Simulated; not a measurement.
# Cost against accuracy in the optics of SnSe

Settings are changed, step by step, from a base run on SnSe. The cell comes from an older database entry, whose edges can differ from later determinations, mostly by under a per cent.

Program: an electronic-structure code. Level of theory: DFT, PBE, plane-wave PAW, default files, scalar-relativistic, independent-particle optical response without local fields. Results are calculated unless marked as measured.

This is a report of a sequence of runs, with most program output left out.

The database entry behind the starting cell differs from later determinations by our own check (an axis about 0.9 % long against later determinations), so it need not match the best structure at ambient conditions.

## 1. Set-up

Symmetry: Pnma, No. 62, orthorhombic system. The conventional cell has a = 11.420 Å, b = 4.190 Å, c = 4.460 Å, α = 90.00°, β = 90.00°, γ = 90.00°. Nearest to Sn lie 5 Se at 2.69 to 3.32 Å. Se has 5 Sn at 2.69 to 3.32 Å nearest. Farther neighbours and most contacts between anions are not listed.

As a file:

```cif
data_structure
_symmetry_space_group_name_H-M 'Pnma'
_symmetry_Int_Tables_number 62
_cell_length_a 11.4200
_cell_length_b 4.1900
_cell_length_c 4.4600
_cell_angle_alpha 90.000
_cell_angle_beta 90.000
_cell_angle_gamma 90.000
_cell_volume 213.41
loop_
_atom_site_label
_atom_site_type_symbol
_atom_site_symmetry_multiplicity
_atom_site_Wyckoff_symbol
_atom_site_fract_x
_atom_site_fract_y
_atom_site_fract_z
_atom_site_occupancy
Sn1 Sn 4 c 0.87700 0.75000 0.90900 1
Se1 Se 4 c 0.64300 0.75000 0.98400 1
```

## 2. Spectrum

With the density converged, the vertical transitions are summed over the zone.

The input, input.yaml:

```yaml
crystal:
  lattice:
    - [11.42, 0.0, 0.0]
    - [0.0, 4.19, 0.0]
    - [0.0, 0.0, 4.46]
  atoms:
    - { symbol: Sn, position: [0.877, 0.75, 0.909] }
    - { symbol: Sn, position: [0.623, 0.25, 0.409] }
    - { symbol: Sn, position: [0.377, 0.75, 0.591] }
    - { symbol: Sn, position: [0.123, 0.25, 0.091] }
    - { symbol: Se, position: [0.643, 0.75, 0.984] }
    - { symbol: Se, position: [0.857, 0.25, 0.484] }
    - { symbol: Se, position: [0.143, 0.75, 0.516] }
    - { symbol: Se, position: [0.357, 0.25, 0.016] }
kpoints:
  mp_grid: { grid: [2, 5, 5] }
scf:
  occupations: { method: fixed }
hamiltonian:
  xc: pbe
  pseudopotentials: { kind: paw }
output:
  optics:
    e_range: [0, 20]
    de: 0.05
    sigma: 0.1
    nscf_kmesh: { grid: [4, 6, 6] }
    bands: { spectra_wanted_up_to: 20 }
```

Command:

```console
$ dft run input.yaml --threads 4 --pin off --max-ram 8192MiB --backend cpu --events-out ev --progress --plain --runs-dir out
```

The job ended after 6.8 min (4 threads of Arm Neoverse V1, shared host; peak memory 4 GiB).

Read-outs, printed or worked out from the files:

| Item | Value |
| --- | --- |
| electronic dielectric constant ε∞, mean over x, y and z (by symmetry where fewer were run) | 21.32 |
| absorption onset, first axis (α over 10⁴ cm⁻¹, or the direct gap if that lies higher) | 1.121 eV |
| main peak of Im epsilon, first axis | 1.949 eV |
| centre of weight of the strongest loss peak in the window | 16.16 eV |
| photocurrent from vertical transitions in a film 500 nm thick on a perfect mirror (two passes), AM1.5G, no front reflection, all carriers collected | 55.81 mA/cm² |
| least direct gap on the mesh | 0.7155 eV |
| bands summed | 167 |
| spectra valid up to | 29.50 eV |
| program's estimate of the k-sum error in Im epsilon | 0.12 % |
| electrons in the f-sum | 63.39 |

The Im ε has structure finer than the step of the table below, so its rows give means over 1 eV, whole bins alone (the curve runs from 0 to 20 eV). Peaks (eV: height): E ∥ x 1.9: 25.4, 3.1: 20.9; E ∥ y 2.1: 44.8; E ∥ z 2.5: 34.8.

The Im ε by photon energy; means over each step:

```csv
photon energy (eV),E ∥ x,E ∥ y,E ∥ z
1,1.58,5.34,4.77
2,20.6,34.3,25.7
3,18.1,20.7,26.5
4,16.7,12.1,12.0
5,10.9,6.63,6.10
6,5.50,4.82,4.22
7,3.51,3.37,3.10
8,2.97,3.12,3.38
9,2.70,2.41,2.46
10,1.67,1.55,1.83
11,1.02,1.07,1.23
12,0.643,0.813,0.806
13,0.511,0.598,0.613
14,0.486,0.473,0.499
15,0.382,0.383,0.406
16,0.332,0.343,0.352
17,0.259,0.306,0.305
18,0.192,0.242,0.228
19,0.150,0.191,0.182
```

## 3. Functional r2SCAN

The geometry of step 2 again, with the functional and the cutoff changed.

One rung up from the GGA: a meta-GGA.

This step: DFT, r2SCAN, plane-wave PAW, default files, scalar-relativistic, independent-particle optical response without local fields.

input.yaml, as its differences from that of step 2:

```diff
@@ -19,3 +19,3 @@
 hamiltonian:
-  xc: pbe
+  xc: r2scan
   pseudopotentials: { kind: paw }
```

Total energies of two functionals don't compare. The cutoff isn't typed and follows the default for these files.

Run time: 10 min. Hardware: 4 threads; peak memory 4.8 GiB.

This step gave:

* electronic dielectric constant ε∞, mean over x, y and z (by symmetry where fewer were run): 17.21
* absorption onset, first axis (α over 10⁴ cm⁻¹, or the direct gap if that lies higher): 1.332 eV
* main peak of Im epsilon, first axis: 2.253 eV
* centre of weight of the strongest loss peak in the window: 16.72 eV
* photocurrent from vertical transitions in a film 500 nm thick on a perfect mirror (two passes), AM1.5G, no front reflection, all carriers collected: 45.30 mA/cm²
* least direct gap on the mesh: 0.9944 eV
* spectra valid up to: 30.93 eV
* electrons in the f-sum: 66.68

The Im ε, E ∥ x has structure finer than the step of the table below, so its rows give means over 1 eV, whole bins alone (the curve runs from 0 to 20 eV). Peaks (eV: height): base run 1.9: 25.4, 3.1: 20.9; functional r2SCAN 2.2: 20.5, 3.6: 19.9.

The runs together, line E ∥ x. Im ε, E ∥ x against photon energy; means over each step:

```
photon energy (eV)  base run  functional r2SCAN
                 1      1.58              0.243
                 2      20.6               13.8
                 3      18.1               14.1
                 4      16.7               17.4
                 5      10.9               11.6
                 6      5.50               7.92
                 7      3.51               3.54
                 8      2.97               2.97
                 9      2.70               2.84
                10      1.67               2.36
                11      1.02               1.37
                12     0.643              0.845
                13     0.511              0.573
                14     0.486              0.515
                15     0.382              0.471
                16     0.332              0.374
                17     0.259              0.322
                18     0.192              0.251
                19     0.150              0.189
```

ε∞ goes from 21.3 to 17.2, the least direct gap goes from 0.716 to 0.994 eV, the onset goes from 1.12 to 1.33 eV and the main peak goes from 1.95 to 2.25 eV, at 1.5 times the base run's time.

## 4. Functional LDA

The cell stays as it is, so only the potential changes with the functional.

This step: DFT, LDA, plane-wave PAW, default files, scalar-relativistic, independent-particle optical response without local fields.

input.yaml, as its differences from that of step 3:

```diff
@@ -19,3 +19,3 @@
 hamiltonian:
-  xc: r2scan
+  xc: lda
   pseudopotentials: { kind: paw }
```

Run time: 7.3 min. Hardware: 4 threads; peak memory 4.1 GiB.

This step gave:

```
electronic dielectric constant ε∞, mean over x, y and z (by symmetry where fewer were run)                                                          : 22.57
absorption onset, first axis (α over 10⁴ cm⁻¹, or the direct gap if that lies higher)                                                               : 1.095 eV
main peak of Im epsilon, first axis                                                                                                                 : 1.887 eV
centre of weight of the strongest loss peak in the window                                                                                           : 16.09 eV
photocurrent from vertical transitions in a film 500 nm thick on a perfect mirror (two passes), AM1.5G, no front reflection, all carriers collected : 57.25 mA/cm²
least direct gap on the mesh                                                                                                                        : 0.6683 eV
spectra valid up to                                                                                                                                 : 29.49 eV
electrons in the f-sum                                                                                                                              : 63.61
```

The Im ε, E ∥ x has structure finer than the step of the table below, so its rows give means over 0.5 eV, whole bins alone (the curve runs from 0 to 20 eV). Peaks (eV: height): base run 1.95: 25.4, 3.15: 20.9; functional LDA 1.90: 26.6, 3.00: 21.2.

The runs together, line E ∥ x. Im ε, E ∥ x against photon energy; means over each step:

```
photon energy (eV)  base run  functional LDA
               0.5    0.0123          0.0224
               1.0     0.593           0.771
               1.5      12.0            15.0
               2.0      23.1            23.6
               2.5      16.7            17.6
               3.0      18.4            19.8
               3.5      19.3            19.1
               4.0      17.1            16.9
               4.5      13.2            13.1
               5.0      10.3            10.1
               5.5      9.60            9.21
               6.0      4.90            4.42
               6.5      3.62            3.48
               7.0      3.51            3.35
               7.5      3.03            2.96
               8.0      2.93            2.89
               8.5      2.96            2.93
               9.0      2.67            2.68
               9.5      2.37            2.33
              10.0      1.55            1.51
              10.5      1.32            1.32
              11.0     0.989           0.957
              11.5     0.796           0.786
              12.0     0.645           0.637
              12.5     0.522           0.516
              13.0     0.507           0.509
              13.5     0.515           0.510
              14.0     0.496           0.493
              14.5     0.433           0.427
              15.0     0.375           0.372
              15.5     0.366           0.365
              16.0     0.331           0.326
              16.5     0.290           0.288
              17.0     0.259           0.259
              17.5     0.230           0.229
              18.0     0.190           0.188
              18.5     0.163           0.161
              19.0     0.151           0.148
              19.5     0.135           0.134
```

ε∞ goes from 21.3 to 22.6, the least direct gap goes from 0.716 to 0.668 eV, the onset goes from 1.12 to 1.09 eV and the main peak goes from 1.95 to 1.89 eV, at about the same cost.

## 5. Functional PBEsol

Against step 2, at the same geometry, the functional changes.

This step: DFT, PBEsol, plane-wave PAW, default files, scalar-relativistic, independent-particle optical response without local fields.

input.yaml, as its differences from that of step 4:

```diff
@@ -19,3 +19,3 @@
 hamiltonian:
-  xc: lda
+  xc: pbesol
   pseudopotentials: { kind: paw }
```

Wall time 7.3 min (4 threads); peak memory 4.1 GiB.

This step gave:

- electronic dielectric constant ε∞, mean over x, y and z (by symmetry where fewer were run): 22.48
- absorption onset, first axis (α over 10⁴ cm⁻¹, or the direct gap if that lies higher): 1.071 eV
- main peak of Im epsilon, first axis: 1.898 eV
- centre of weight of the strongest loss peak in the window: 16.10 eV
- photocurrent from vertical transitions in a film 500 nm thick on a perfect mirror (two passes), AM1.5G, no front reflection, all carriers collected: 57.61 mA/cm²
- least direct gap on the mesh: 0.6673 eV
- spectra valid up to: 29.46 eV
- program's estimate of the k-sum error in Im epsilon: 0.13 %
- electrons in the f-sum: 63.35

The Im ε, E ∥ x has structure finer than the step of the table below, so its rows give means over 1 eV, whole bins alone (the curve runs from 0 to 20 eV). Peaks (eV: height): base run 1.9: 25.4, 3.1: 20.9; functional PBEsol 1.9: 26.5, 3.1: 21.2.

The runs together, line E ∥ x. Im ε, E ∥ x against photon energy; means over each step:

```
photon energy (eV)  base run  functional PBEsol
                 1      1.58               2.46
                 2      20.6               21.7
                 3      18.1               18.7
                 4      16.7               16.7
                 5      10.9               10.9
                 6      5.50               5.25
                 7      3.51               3.51
                 8      2.97               2.97
                 9      2.70               2.64
                10      1.67               1.59
                11      1.02              0.980
                12     0.643              0.622
                13     0.511              0.503
                14     0.486              0.476
                15     0.382              0.373
                16     0.332              0.324
                17     0.259              0.253
                18     0.192              0.186
                19     0.150              0.146
```

ε∞ goes from 21.3 to 22.5, the least direct gap goes from 0.716 to 0.667 eV, the onset goes from 1.12 to 1.07 eV and the main peak goes from 1.95 to 1.90 eV, at about the same cost.

## 6. Spin-orbit coupling

Spin-orbit coupling splits p, d and f bands, most on heavy atoms, and doubles the states to solve for.

This step: DFT, PBE, plane-wave PAW, default files, with spin-orbit coupling, independent-particle optical response without local fields.

input.yaml, as its differences from that of step 5:

```diff
@@ -19,4 +19,7 @@
 hamiltonian:
-  xc: pbesol
-  pseudopotentials: { kind: paw }
+  xc: pbe
+  pseudopotentials: { kind: paw_fr }
+magnetization:
+  noncollinear: true
+  spin_orbit: true
 output:
```

Elapsed: 35 min, on 4 threads; peak memory 5.7 GiB.

The run was cut off at the time limit after its SCF cycle had converged; no result of it is taken.

## 7. Runs side by side

Missteps, static runs and runs along another axis are left out of this table.

Times are for 4 threads of Arm Neoverse V1, shared host. The runs compared:

| no. | run | electronic dielectric constant ε∞, mean over x, y and z (by symmetry where fewer were run) | least direct gap on the mesh (eV) | absorption onset, first axis (α over 10⁴ cm⁻¹, or the direct gap if that lies higher) (eV) | main peak of Im epsilon, first axis (eV) | time | memory (GiB) |
| --- | --- | --- | --- | --- | --- | --- | --- |
| 1 | spectrum | 21.32 | 0.7155 | 1.121 | 1.949 | 6.8 min | 4.0 |
| 2 | functional r2SCAN | 17.21 | 0.9944 | 1.332 | 2.253 | 10 min | 4.8 |
| 3 | functional LDA | 22.57 | 0.6683 | 1.095 | 1.887 | 7.3 min | 4.1 |
| 4 | functional PBEsol | 22.48 | 0.6673 | 1.071 | 1.898 | 7.3 min | 4.1 |

## 8. Summary of results

```json
{
  "electronic dielectric constant ε∞, mean over x, y and z (by symmetry where fewer were run) (independent particles)": "21.3",
  "absorption onset, first axis (α over 10⁴ cm⁻¹, or the direct gap if that lies higher)": "1.12 eV",
  "main peak of Im epsilon, first axis": "1.95 eV",
  "centre of weight of the strongest loss peak in the window, first axis": "16.2 eV",
  "photocurrent from vertical transitions in a film 500 nm thick on a perfect mirror (two passes), AM1.5G, no front reflection, all carriers collected": "55.8 mA/cm²"
}
```

In words: ε∞ moves most in “functional r2SCAN” (-19 %), “functional LDA” (+6 %) and “functional PBEsol” (+5 %). The absorption coefficient passes 10⁴ cm⁻¹ only at 1.12 eV, 0.41 eV above the least direct gap: the lowest transitions are weak or forbidden for this polarisation, or few states take part. Across the runs of step 7 the electronic dielectric constant ε∞, mean over x, y and z (by symmetry where fewer were run) runs from 17.2 (functional r2SCAN) to 22.6 (functional LDA), while the wall time spans a factor of 1.5. Excitons and phonon-assisted transitions are missing, and so are local fields; PBE gaps are as a rule too small, which pulls the onset down and ε∞ up. In the base run ε includes the program's bounded estimate of what the bands above those summed add. Spin-orbit coupling is left out of the base run although heavy atoms are present. Besides steps told in other documents, this task had 1 step that ran out of time; those not told in a step above aren't shown.

[Logs are printed without paths, hosts, clocks, repeated set-up lines and the standing remarks that a program may print on its own settings, such as how far it seeks lower states.]

[Hosts, paths, dates, database ids (printed as entryN), source tags and the programs' standing remarks are cut or masked in the printed files.]
